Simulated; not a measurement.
# SrClF (P4/nmm): V_Cl, q = −1

Wanted: the geometry of V_Cl at charge −1 in SrClF (P4/nmm), and the states that it brings. We take a cell of 24 host atoms with 1 Cl taken out.

Main program and level: unnamed code; plane-wave PAW DFT, PBEsol; relaxation and single points of a defect supercell at fixed charge in a uniform background.

### 1. The starting structure

The cell holds 23 atoms: 8 Sr, 7 Cl and 8 F. Cell: a = 9.010 Å, b = 9.010 Å, c = 9.010 Å, α = 126.1°, β = 126.1°, γ = 79.8°. It derives from SrClF (space group P4/nmm). Nearest the centre at fractional (0.822, 0.572, 0.750): Sr7 at 3.06 Å, Sr4 at 3.08 Å, Sr2 at 3.08 Å, Sr3 at 3.08 Å, Sr1 at 3.08 Å, F19 at 3.20 Å, F21 at 3.20 Å, F17 at 3.20 Å. The cell carries charge −1.

Screening for the image-charge correction: ε∞ = (3.01, 3.01, 2.95), ε0 = (8.94, 8.94, 8.62), from a response run on this crystal (DFPT, PBEsol) at that run's own cell.

The cell's shortest repeat is 8.2 Å.

### 2. Relaxation, PBEsol

Each atom starts 0.05 Å or so off its site in a random direction: a symmetric start keeps its symmetry, and would miss off-centre moves and Jahn–Teller distortions. Forces are taken at the zone centre alone. The cell holds 1 electron more than the neutral one, with a uniform background that keeps it neutral on the whole.

File qm1.relax/input.yaml:

```yaml
crystal:
  lattice:
    - [-4.08544465, 4.08544465, 6.91312049]
    - [4.08544465, -4.08544465, 6.91312049]
    - [4.08544465, 4.08544465, -6.91312049]
  atoms:
    - { symbol: Sr, position: [0.14934499, 0.39934499, 0.75] }
    - { symbol: Sr, position: [0.14934499, 0.89934499, 0.25] }
    - { symbol: Sr, position: [0.64934499, 0.39934499, 0.25] }
    - { symbol: Sr, position: [0.64934499, 0.89934499, 0.75] }
    - { symbol: Sr, position: [0.10065501, 0.35065501, 0.25] }
    - { symbol: Sr, position: [0.10065501, 0.85065501, 0.75] }
    - { symbol: Sr, position: [0.60065501, 0.35065501, 0.75] }
    - { symbol: Sr, position: [0.60065501, 0.85065501, 0.25] }
    - { symbol: Cl, position: [0.32180771, 0.07180771, 0.75] }
    - { symbol: Cl, position: [0.32180771, 0.57180771, 0.25] }
    - { symbol: Cl, position: [0.82180771, 0.07180771, 0.25] }
    - { symbol: Cl, position: [0.82180771, 0.57180771, 0.75] }
    - { symbol: Cl, position: [0.42819229, 0.17819229, 0.25] }
    - { symbol: Cl, position: [0.42819229, 0.67819229, 0.75] }
    - { symbol: Cl, position: [0.92819229, 0.17819229, 0.75] }
    - { symbol: Cl, position: [0.92819229, 0.67819229, 0.25] }
    - { symbol: F, position: [0.25, 0.25, 0.5] }
    - { symbol: F, position: [0.25, 0.75, 0.0] }
    - { symbol: F, position: [0.75, 0.25, 0.0] }
    - { symbol: F, position: [0.75, 0.75, 0.5] }
    - { symbol: F, position: [0.0, 0.0, 0.0] }
    - { symbol: F, position: [0.0, 0.5, 0.5] }
    - { symbol: F, position: [0.5, 0.0, 0.5] }
    - { symbol: F, position: [0.5, 0.5, 0.0] }
  supercell: [1, 1, 1]
  defects: [{ vacancy: 11 }]
total_charge: -1
basis:
  ecutwfc: 420
  xc_grid: 2
hamiltonian:
  xc: pbesol
  pseudopotentials: { kind: paw, paw: { folder: soft_1 }, xc_functional: pbe }
kpoints:
  mp_grid: { grid: [1, 1, 1] }
scf:
  occupations: { method: fixed }
  max_iter: 60
output:
  forces: true
  charged_corrections: { epsilon: [3.01, 3.01, 2.95], static_epsilon: [8.94, 8.94, 8.62] }
relax:
  f_tol: 0.01
  max_steps: 80
  random_displacement: { amplitude: 0.05, seed: 9440 }
checkpoint:
  write: "../qm1.relax.run"
  compress: false
  write_wavefunctions: true
  write_every: 100000
```

Run with:

```
$ dft run input.yaml --threads 4 --pin off --max-ram 15073MiB --backend cpu --events-out ev --progress --plain --runs-dir out
```

Numbers of over 12 decimals in the logs are rounded to 6 here.

What it wrote:

```text
[... repeated set-up lines and file paths are left out, and long positions are rounded to six places ...]
Engine: dft, aarch64-unknown-linux-gnu
Pseudopotentials: kind: paw
Pseudopotential: Sr, paw, valence charge 10, recommended cutoff 420 eV (normal), soft_1/Sr.paw
Pseudopotential: Cl, paw, valence charge 7, recommended cutoff 420 eV (normal), soft_1/Cl.paw
Pseudopotential: F, paw, valence charge 7, recommended cutoff 420 eV (normal), soft_1/F.paw
Functional definition: PBEsol
  exchange = pbesol_x
  correlation = pbesol_c
Crystal: 23 atoms, lattice volume = 461.544 Å³
Basis set: ecut = 420 eV, 9051 PW (Γ), exchange–correlation on 128×128×128 points (8 copies of the dense FFT grid, shifted against one another)
Bands: 116, of which v1, the nominal top of the filled ones, is band 93 counted from 1 (92 counted from 0)
Symmetry: 1 space group operations
k-points: 1
Non-local potential: Sr, projectors of the file, l = 0: 3, l = 1: 2, l = 2: 2
Non-local potential: Cl, projectors of the file, l = 0: 2, l = 1: 2, l = 2: 1
Non-local potential: F, projectors of the file, l = 0: 2, l = 1: 2, l = 2: 1
PAW form: soft (Blöchl's): semilocal exchange-correlation on the pseudo side does not see the compensation charge
PAW frozen core: Sr, regenerated for the run's functional, and the local potential with it (the file was generated under x = pbe(κ = 0.804, μ = 0.219515), c = pbe(β = 0.066725))
PAW frozen core: Cl, regenerated for the run's functional, and the local potential with it (the file was generated under x = pbe(κ = 0.804, μ = 0.219515), c = pbe(β = 0.066725))
PAW frozen core: F, regenerated for the run's functional, and the local potential with it (the file was generated under x = pbe(κ = 0.804, μ = 0.219515), c = pbe(β = 0.066725))
PAW one-centre angular grid: Sr, 110 points (default); XC on 64 Gauss nodes
PAW one-centre angular grid: Cl, 110 points (default); XC on 64 Gauss nodes
PAW one-centre angular grid: F, 110 points (default); XC on 64 Gauss nodes
Initial density: superposition of atomic densities (chi_scale 0.1, normalization cell, long waves kept (reshape's long-wave potential 0.19 eV rms))
Initial wavefunctions: pseudopotential atomic-orbital guess
Functional: x = pbesol(κ = 0.804, μ = 0.123457), c = pbesol(β = 0.046)
SCF iter   1: F=—  HF=-41844.885246 eV  |F-HF|=—  |Δ(HF+E_count)|=         —  Δρ=1.84e-1  dr2=1.59e2  ethr=3.10e-3  ⟨swp⟩=8.0  Hψ=482  notcnv=0  defer=18
preconditioner: auto → Resta (q_TF=auto, 2.345 Å⁻¹)  ε∞=3.4  [insulator: Δε(μ)=1.245 eV  Ē_g=14.427 eV  n_scr=88 (ndim 8)  ℏωp=22.5 eV  f_vac=0.003  ε∞_Penn≈3.4]
SCF iter   2: F=—  HF=-41815.263385 eV  |F-HF|=—  |Δ(HF+E_count)|=    2.96e1  Δρ=9.15e-2  dr2=2.07e1  ethr=3.10e-3  ⟨swp⟩=4.0  Hψ=314  notcnv=0  defer=21
SCF iter   3: F=—  HF=-41810.082033 eV  |F-HF|=—  |Δ(HF+E_count)|=    5.18e0  Δρ=2.18e-2  dr2=2.43e0  ethr=3.10e-3  ⟨swp⟩=2.0  Hψ=213  notcnv=0  defer=21
SCF iter   4: F=—  HF=-41809.525541 eV  |F-HF|=—  |Δ(HF+E_count)|=   5.56e-1  Δρ=8.26e-3  dr2=4.15e-1  ethr=1.31e-3  ⟨swp⟩=3.0  Hψ=213  notcnv=0  defer=21
SCF iter   5: F=—  HF=-41809.423356 eV  |F-HF|=—  |Δ(HF+E_count)|=   1.02e-1  Δρ=1.22e-3  dr2=5.11e-3  ethr=2.23e-4  ⟨swp⟩=4.0  Hψ=243  notcnv=0  defer=21
SCF iter   6: F=—  HF=-41809.424367 eV  |F-HF|=—  |Δ(HF+E_count)|=   1.01e-3  Δρ=5.68e-4  dr2=1.01e-3  ethr=2.75e-6  ⟨swp⟩=4.0  Hψ=223  notcnv=0  defer=21
SCF iter   7: F=—  HF=-41809.425285 eV  |F-HF|=—  |Δ(HF+E_count)|=   9.18e-4  Δρ=3.57e-4  dr2=3.35e-4  ethr=5.42e-7  ⟨swp⟩=2.0  Hψ=181  notcnv=0  defer=21
SCF iter   8: F=—  HF=-41809.425222 eV  |F-HF|=—  |Δ(HF+E_count)|=   6.34e-5  Δρ=4.95e-5  dr2=1.22e-5  ethr=1.80e-7  ⟨swp⟩=2.0  Hψ=181  notcnv=0  defer=21
SCF iter   9: F=-41809.425228 eV  HF=-41809.425228 eV  |F-HF|=1.58e-7  |Δ(HF+E_count)|=   5.84e-6  Δρ=1.57e-5  dr2=1.38e-6  ethr=1.34e-9  ⟨swp⟩=6.0  Hψ=435  notcnv=0
SCF 1 converged in 9 iterations: F = -41809.425228 eV  dr2 = 1.38e-6
  greatest PAW one-centre occupation: 0.987 electrons in one spin orbital (limit 2), on the Sr atom at site 5 (counted from 0), in its partial waves of l = 0
relax step   1: F+E_penalty+E_count = -41809.42522796 eV  Δ(F+E_penalty+E_count) = +0.000e0 eV  max|allowed force component| = 6.053e-1 eV/Å  Δτ_max = 0.0000 Å  (9 SCF iters, dr2 threshold 2.50e-6 eV, accepted)
[... the SCF cycles and remarks between the steps are left out from here to the last step ...]
relax step   2: F+E_penalty+E_count = -41809.54590487 eV  Δ(F+E_penalty+E_count) = -1.207e-1 eV  max|allowed force component| = 4.497e-1 eV/Å  Δτ_max = 0.1326 Å  (6 SCF iters, dr2 threshold 2.29e-5 eV, accepted)
relax step   3: F+E_penalty+E_count = -41809.64711696 eV  Δ(F+E_penalty+E_count) = -1.012e-1 eV  max|allowed force component| = 2.823e-2 eV/Å  Δτ_max = 0.0664 Å  (6 SCF iters, dr2 threshold 1.26e-5 eV, accepted)
SCF iter   1: F=—  HF=-41809.647366 eV  |F-HF|=—  |Δ(HF+E_count)|=         —  Δρ=5.83e-4  dr2=1.43e-3  ethr=1.84e-5  ⟨swp⟩=7.0  Hψ=236  notcnv=0  defer=21
SCF iter   2: F=—  HF=-41809.647000 eV  |F-HF|=—  |Δ(HF+E_count)|=   3.65e-4  Δρ=2.59e-4  dr2=2.99e-4  ethr=7.71e-7  ⟨swp⟩=2.0  Hψ=170  notcnv=0  defer=21
SCF iter   3: F=—  HF=-41809.646890 eV  |F-HF|=—  |Δ(HF+E_count)|=   1.11e-4  Δρ=5.51e-5  dr2=8.87e-6  ethr=1.61e-7  ⟨swp⟩=2.0  Hψ=179  notcnv=0  defer=21
SCF iter   4: F=—  HF=-41809.647827 eV  |F-HF|=—  |Δ(HF+E_count)|=   9.37e-4  Δρ=2.64e-5  dr2=2.27e-6  ethr=4.77e-9  ⟨swp⟩=2.0  Hψ=195  notcnv=0  defer=21
SCF iter   5: F=—  HF=-41809.647826 eV  |F-HF|=—  |Δ(HF+E_count)|=   2.34e-7  Δρ=1.28e-5  dr2=5.08e-7  ethr=1.22e-9  ⟨swp⟩=2.0  Hψ=187  notcnv=0  defer=21
SCF iter   6: F=-41809.647826 eV  HF=-41809.647826 eV  |F-HF|=3.83e-9  |Δ(HF+E_count)|=   1.11e-7  Δρ=2.74e-6  dr2=3.15e-8  ethr=5.38e-11  ⟨swp⟩=4.0  Hψ=494  notcnv=0
SCF 4 converged in 6 iterations: F = -41809.647826 eV  dr2 = 3.15e-8
relax step   4: F+E_penalty+E_count = -41809.64782638 eV  Δ(F+E_penalty+E_count) = -7.094e-4 eV  max|allowed force component| = 4.538e-3 eV/Å  Δτ_max = 0.0084 Å  (6 SCF iters, accepted)
NSCF: frozen V_eff on 1 k-points
the search or the solves at the SCF's close may have found levels that the self-consistency loop had missed (the run counts none). By its estimate they hold under 1e-12 electrons; where the run keeps them, the occupations were computed again with them
the band table was solved once a step of the walk had ended and its energy, with any forces and stress, was formed, with the checks that follow a solve (729 applications of the Hamiltonian). They found nothing against the state; [...]
SCF converged after 6 iterations
Free energy (F): -41809.647826 eV
Harris-Foulkes:  -41809.647826 eV  (|F-HF|=3.83e-9)
Internal energy: -41809.647826 eV  (E = F + TS)
E sigma→0 (E₀):  -41809.647826 eV
Fermi energy:    9.012119 eV
--- Per-component energies (eV) ---
  E_band       = -1019.478241
  E_kinetic    = 4535.247135
  E_local      = -12768.799028  (includes V_loc(G=0)·N_el)
  E_nonlocal   = 2801.386478
  E_hartree    = 4114.196052
  E_xc         = -2762.181708
  E_vxc        = -2865.556532  (∫ρ·V_xc dr)
  E_paw        = -27197.988083  (= ΣΔE_a)
  E_vpaw       = -950.156136  (= ΣTr[D̂ρ^β])
  E_aug_tail   = 0.006262  (compensation charges beyond the density's cutoff)
  E_ewald      = -10533.478285
  E_core_change = 1.963350  (= ΣΔE_core)
  E_smearing   = -0.000000  (= −TS)
  E_closure    = -0.000000  (closes the sum)
  E_deformation_potential = -14.248162  (in the stress; not in F)
  Σ components = -41809.647826   (vs F -41809.647826, Δ=0.00e0)
--- Forces (eV/Å), atoms counted from 1 ---
  atom   1  Sr     0.00097417    -0.00063931    -0.00024062
  atom   2  Sr    -0.00109735    -0.00156924    -0.00004655
  atom   3  Sr    -0.00013468     0.00131908    -0.00001066
  atom   4  Sr    -0.00065075     0.00252195    -0.00061001
  atom   5  Sr     0.00081460    -0.00008910    -0.00185365
  atom   6  Sr    -0.00074998     0.00019462    -0.00234924
  atom   7  Sr     0.00155564     0.00088163    -0.00288628
  atom   8  Sr    -0.00098890    -0.00001853    -0.00085804
  atom   9  Cl     0.00107133     0.00093536    -0.00161400
  atom  10  Cl    -0.00035357    -0.00041085    -0.00027769
  atom  11  Cl    -0.00032002    -0.00138972    -0.00063142
  atom  12  Cl    -0.00225883    -0.00146643    -0.00134613
  atom  13  Cl     0.00185123    -0.00166790    -0.00225141
  atom  14  Cl    -0.00289617     0.00145353    -0.00128146
  atom  15  Cl     0.00252812     0.00130592    -0.00081174
  atom  16  F     -0.00010099     0.00166049     0.00317621
  atom  17  F      0.00029574     0.00109986     0.00039504
  atom  18  F     -0.00035811    -0.00161642     0.00415131
  atom  19  F      0.00012497    -0.00061352     0.00062427
  atom  20  F      0.00059012    -0.00105039     0.00037741
  atom  21  F     -0.00007348    -0.00053622     0.00030020
  atom  22  F      0.00167881     0.00008967     0.00383206
  atom  23  F     -0.00149313    -0.00040297     0.00455234
  max |Σ_I F_I| component: 3.40e-4 eV/Å
--- Charged-cell corrections in eV (Makov–Payne, q = -1.000 e, ε = [8.940, 8.940, 8.620]) ---
  F (periodic)     = -41809.647826  (uncorrected; the corrections below are reported, never added to it)
  E_corr1          = +0.304213  (monopole, q²α_M/2ε̄L, of the cell on which ε is isotropic)
  F Makov-Payne    = -41809.343613  (F + E_corr1; no measured alignment; for a localised charge, not one spread in a band: unchecked)
  no potential alignment in this run, which stands beside a crystal: run the host's input off dft write-host-input, and read the two finished runs by dft place-levels (neither reads a slab, a wire or a sheet, whose cell leaves a vacuum)
--- Band table (eV) ---
  k-point 0: bands = ["-27.4582", "-27.4440", "-27.4267", "-27.3709", [... 108 left out ...] "12.8522", "12.8714", "12.8715", "13.0993"]
--- Relaxed structure (4 steps of the walk, 4 accepted, 0 SCFs on fresh bases) ---
  F+E_penalty+E_count = -41809.64782638 eV   max|allowed force component| = 4.538e-3 eV/Å
  atoms:
    - { symbol: Sr, position: [0.144590, 0.399760, 0.748715] }
    - { symbol: Sr, position: [0.144584, 0.893992, 0.242972] }
    - { symbol: Sr, position: [0.650349, 0.399789, 0.254513] }
    - { symbol: Sr, position: [0.650324, 0.894028, 0.748707] }
    - { symbol: Sr, position: [0.101903, 0.351309, 0.248705] }
    - { symbol: Sr, position: [0.096125, 0.845556, 0.748728] }
    - { symbol: Sr, position: [0.604695, 0.354107, 0.748673] }
    - { symbol: Sr, position: [0.601892, 0.851317, 0.248718] }
    - { symbol: Cl, position: [0.319509, 0.068960, 0.748544] }
    - { symbol: Cl, position: [0.320463, 0.569878, 0.248787] }
    - { symbol: Cl, position: [0.820525, 0.069868, 0.248859] }
    - { symbol: Cl, position: [0.425293, 0.174726, 0.243679] }
    - { symbol: Cl, position: [0.425362, 0.679774, 0.748774] }
    - { symbol: Cl, position: [0.930313, 0.174807, 0.748847] }
    - { symbol: Cl, position: [0.930257, 0.679600, 0.253623] }
    - { symbol: F, position: [0.249034, 0.250775, 0.496393] }
    - { symbol: F, position: [0.251856, 0.749295, 0.000681] }
    - { symbol: F, position: [0.753618, 0.250709, 0.001062] }
    - { symbol: F, position: [0.747908, 0.749320, 0.496752] }
    - { symbol: F, position: [-9.198901894190141e-5, 0.001274, 0.000736] }
    - { symbol: F, position: [-8.797734483661701e-5, 0.497316, 0.496751] }
    - { symbol: F, position: [0.501320, -0.001589, 0.496360] }
    - { symbol: F, position: [0.501308, 0.503053, 0.001061] }
```

It took 4.6 s on 4 threads of Arm Neoverse V2, shared host; peak memory 0.56 GiB; 16 s of CPU time.

The steps of the relaxation:

```csv
step,energy less that of the first step (eV),largest force component (eV/Å)
1,0.0000,0.6053
2,-0.1207,0.4497
3,-0.2219,0.0282
4,-0.2226,0.0045
```

The atoms that moved most (Å, from the sites as typed, ahead of the random displacement, the mean shift of all atoms taken out):

```csv
atom,dx,dy,dz,length
Sr7,0.000,0.000,0.060,0.060
Sr6,0.000,0.000,-0.058,0.058
Sr3,0.024,0.024,-0.022,0.040
Sr2,-0.024,-0.023,-0.022,0.040
Sr1,0.023,-0.024,-0.022,0.040
Sr4,-0.023,0.023,-0.022,0.039
F16,0.000,-0.019,0.023,0.030
F22,-0.019,0.000,0.023,0.030
```

Final coordinates:

```xyz
23
Lattice="-4.0854 4.0854 6.9131 4.0854 -4.0854 6.9131 4.0854 4.0854 -6.9131" Properties=species:S:1:pos:R:3 pbc="T T T"
Sr    4.1013    2.0164   -1.4128
Sr    4.0543   -2.0690    5.5001
Sr    0.0162    2.0634    5.5003
Sr    4.0544    2.0632    5.5004
Sr    2.0350   -0.0029    1.4138
Sr    6.1206   -0.0029    1.3339
Sr    2.0349    4.0824    1.4526
Sr    2.0351   -0.0029    8.3268
Cl    2.0345    4.0817   -2.4892
Cl    2.0354   -0.0026    4.4351
Cl   -2.0501    4.0835    4.4350
Cl   -0.0281    2.0192    2.4634
Cl    4.0985    2.0197    2.4636
Cl   -0.0272    6.1460    2.4630
Cl    0.0121    2.0602    9.3758
F     2.0351    2.0209    0.0236
F     2.0350   -2.0295    6.9164
F    -2.0503    2.0589    6.9357
F     2.0352    2.0237    6.9164
F     0.0086   -0.0026    0.0031
F     4.0616   -0.0027    0.0033
F    -0.0268    4.0825    0.0233
F     0.0115   -0.0028    6.9359
```

The largest force component ends at 0.0045 eV/Å, within the tolerance of 0.01 eV/Å. The energy fell by 0.22 eV, counted from the randomly displaced start.

Neighbours of the ideal centre at the end:

```csv
atom,distance (Å)
Sr7,2.997
Sr2,3.036
Sr4,3.040
Sr1,3.046
Sr3,3.050
F20,3.208
F17,3.211
F19,3.215
F21,3.218
```

(Continued in part 2 of 2.)

[Logs are printed without paths, hosts, clocks, repeated set-up lines and the standing remarks that a program may print on its own settings, such as how far it seeks lower states.]

[Hosts, paths, dates, database ids (printed as entryN), source tags and the programs' standing remarks are cut or masked in the printed files.]

[A defect's name tells the site on which it was built; relaxed atoms can leave that site.]

[For some hosts the program warned that the k-mesh of the response run may be too coarse for force constants and the static dielectric constant; such warnings are not shown here.]
